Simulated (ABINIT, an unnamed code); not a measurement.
# ZrSe2 (P-3m1): G0W0 on several meshes in ABINIT, part 2 of 2

How does the mesh move the gap of ZrSe2 (P-3m1)?

ABINIT 10.8.3; PBE and many-body steps on it, plane waves. Known limits of the many-body steps: not at the basis limit; exchange with frozen shells missing; mesh may overstate the screening; no spin-orbit coupling; coarse k mesh.

So far. Step 4 (3×3×2): The gap on the mesh goes from 0.47 eV to 1.73 eV, a correction of +1.26 eV. Step 5 (Empty states on the mesh, 6×6×4 mesh, 227 bands): On this mesh the gap is 0.190 eV.

## (7) 6×6×4

This step: G0W0 on PBE, plane waves, norm-conserving pseudopotentials.

The input, run.abi:

```
acell 3*1.0 Angstrom
rprim 
  3.765999999623 0.000000000087 0.000000000000
  -1.882999999887 3.261451670282 0.000000000000
  0.000000000000 0.000000000000 6.150000000000
ntypat 2
znucl 40 34
natom 3
typat 1 2 2
xred 
  -0.000000000000 -0.000000000000 0.000000000000
  0.666666666667 0.333333333333 0.741954167904
  0.333333333333 0.666666666667 0.258045832096
pp_dirpath "pseudos"
pseudos "Zr.upf, Se.upf"
ecut 39
ngkpt 6 6 4
nshiftk 1
shiftk 0 0 0
kptopt 1
chksymbreak 0
istwfk *1
occopt 1
irdwfk 1
optdriver 4
nband 219
gwcalctyp 0
ecutsigx 39
symsigma 1
nkptgw 2
kptgw 
  0.0000000000 0.0000000000 0.0000000000
  0.5000000000 0.0000000000 0.5000000000
bdgw 
  20 24
  21 24
ecuteps 6.5
irdscr 1
ppmodel 1
indata_prefix "in"
outdata_prefix "out"
tmpdata_prefix "tmp"
```

On the command line:

```sh
$ OMP_NUM_THREADS=1 mpirun -n 8 abinit run.abi > log
```

The program printed:

```text
.Version 10.8.3 of ABINIT. v10.8.2 released Aug 2026.

 Symmetries : space group P-3 m 1 (#164); Bravais hP (primitive hexag.)
[... echo of the input left out ...]
== DATASET  1 ==================================================================
-   mpi_nproc: 8, omp_nthreads: 1 (-1 if OMP is not activated)

--- !DatasetInfo
iteration_state: {dtset: 1, }
dimensions: {natom: 3, nkpt: 24, mband: 219, nsppol: 1, nspinor: 1, nspden: 1, mpw: 5958, }
cutoff_energies: {ecut:  39.0, pawecutdg:  -1.0, }
electrons: {nelect:   4.40000000E+01, charge:   0.00000000E+00, occopt:   1.00000000E+00, tsmear:   1.00000000E-02, }

 SIGMA: Calculation of the GW corrections

 Based on a program developped by R.W. Godby, V. Olevano, G. Onida, and L. Reining.
 Incorporated in ABINIT by V. Olevano, G.-M. Rignanese, and M. Torrent.
.Using double precision arithmetic ; gwpc =  8

[... cell and pseudopotentials left out ...]
--------------------------------------------------------------------------------

 ==== K-mesh for the wavefunctions ====
 Number of points in the irreducible wedge :    24
[... list of points left out ...]
 Together with 12 symmetry operations and time-reversal symmetry
 yields   144 points in the full Brillouin Zone.

 ==== Q-mesh for screening function ====
 Number of points in the irreducible wedge :    24
[... list of points left out ...]
 Together with 12 symmetry operations and time-reversal symmetry
 yields   144 points in the full Brillouin Zone.

 vcoul_init : cutoff-mode = AUXILIARY_FUNCTION
 q-points for optical limit:   1
     1)      0.000010    0.000020    0.000030
 setmesh: FFT mesh size selected  =    36x   36x   72
          total number of points  =        93312

 Number of electrons calculated from density =   44.0000; Expected =   44.0000
[...]
number of omega for Sigma on real axis              0
 max omega for Sigma on real axis  [eV]           0.00
 zcut for avoiding poles [eV]                     0.10

 EPSILON^-1 parameters (SCR file):
 dimension of the eps^-1 matrix on file            391
 dimension of the eps^-1 matrix used               391
 number of plane-waves for wavefunctions          5907
 number of bands                                   219
 number of q-points in IBZ                          24
 number of frequencies                               2
 number of real frequencies                          1
 number of imag frequencies                          1

 matrix elements of self-energy operator (all in [eV])

 Perturbative Calculation

--- !SelfEnergy_ee
iteration_state: {dtset: 1, }
kpoint     : [   0.000,    0.000,    0.000, ]
spin       : 1
KS_gap     :    1.017
QP_gap     :    2.574
Delta_QP_KS:    1.557
data: !SigmaeeData |
     Band     E0 <VxcDFT>   SigX SigC(E0)      Z dSigC/dE  Sig(E)    E-E0       E
       20   5.323 -14.251 -17.253   1.485   0.787  -0.270 -15.445  -1.194   4.128
       21   5.323 -14.251 -17.253   1.485   0.787  -0.270 -15.445  -1.194   4.128
       22   5.361 -14.142 -17.194   1.541   0.786  -0.272 -15.330  -1.187   4.174
[...]
--- !SelfEnergy_ee
iteration_state: {dtset: 1, }
kpoint     : [   0.500,    0.000,    0.500, ]
spin       : 1
KS_gap     :    1.198
QP_gap     :    2.517
Delta_QP_KS:    1.319
data: !SigmaeeData |
     Band     E0 <VxcDFT>   SigX SigC(E0)      Z dSigC/dE  Sig(E)    E-E0       E
[...]
23   5.552 -12.862  -8.531  -4.148   0.787  -0.271 -12.718   0.144   5.696
       24   7.894 -15.222  -8.689  -5.860   0.765  -0.307 -14.707   0.515   8.409

== END DATASET(S) ==============================================================
================================================================================

 -outvars: echo values of variables after computation  --------
           etotal      0.0000000000E+00
            nband         219
             nkpt          24
          spgroup         164
 [... the other variables as echoed above ...]

 Calculation completed.
```

This step gave:

```
G0W0 gap on the points computed              : 1.522 eV
starting gap on the mesh                     : 0.1903 eV
k of the valence top                         : 0, 0, 0
k of the conduction bottom                   : 0.5, 0, 0.5
Z at the valence top                         : 0.786
Z at the conduction bottom                   : 0.787
least direct G0W0 gap on the computed points : 2.502 eV
```

Against G0W0 in ABINIT (3×3×2 mesh, 219 bands, screening to 176.9 eV, Godby-Needs plasmon pole), the gap moves by −0.209 eV.

## (8) The runs together

```csv
run,mesh,bands,screening cutoff (eV),DFT gap (eV),gap on the mesh (eV),direct (eV),ε∞ used
3×3×2,3×3×2,219,176.9,0.472,1.731,2.526,33.17
6×6×4,6×6×4,219,176.9,0.190,1.522,2.502,19.34
```

## (9) Results

- 3×3×2: 1.731 eV
- 6×6×4: 1.522 eV
- known limits: not at the basis limit; exchange with frozen shells missing; mesh may overstate the screening; no spin-orbit coupling; coarse k mesh

6×6×4: −0.209 eV against 3×3×2, −0.281 eV of it in the start. Bands and cutoff are finite, so the gap is not at the basis limit. The miss can reach some tenths of an eV and take either sign; the mesh is an error of its own. In the G0W0 runs levels were corrected at 2 k points alone, so a gap called «on the mesh» is the least over those, and an edge elsewhere would be missed. A denser mesh or path gives a starting gap of 0.19 eV: the GW mesh misses a band edge, so its gaps are not the fundamental one. The 3×3×2 mesh is coarse for this cell, which bears on the long-range parts of exchange and screening. The norm-conserving file of at least one element keeps a d shell over frozen s and p shells of the same row. Exchange with those shells is missing from the self-energy, an error of 0.3 to 0.9 eV in cases checked, whose sign depends on which edge lies on those atoms. For the PBE start: The RPA ε∞ on this mesh reaches over 25; with a narrow direct gap a coarse mesh can overstate it, and the correction is then too small. The many-body steps are scalar-relativistic: spin-orbit coupling is not in them.

[Paths, hosts, dates, memory and timing lines, banners, echoed tables and standing remarks are left out of the program output.]

[Logs are printed without paths, hosts, clocks, repeated set-up lines and the standing remarks that a program may print on its own settings, such as how far it seeks lower states.]

[Runs of the session that timed out or met a known fault of the program may be left out.]

[Hosts, paths, dates, database ids (printed as entryN), source tags and the programs' standing remarks are cut or masked in the printed files.]

[G0W0 gaps are taken among the corrected bands and points alone; a level outside them can change the order at an edge.]

[Where the unnamed code stands beside ABINIT at settings called matched, ABINIT's density can come from a denser mesh and the files from another edition; pairs whose starting gaps differed by over 0.03 eV were left out, so agreement reads better than it is.]
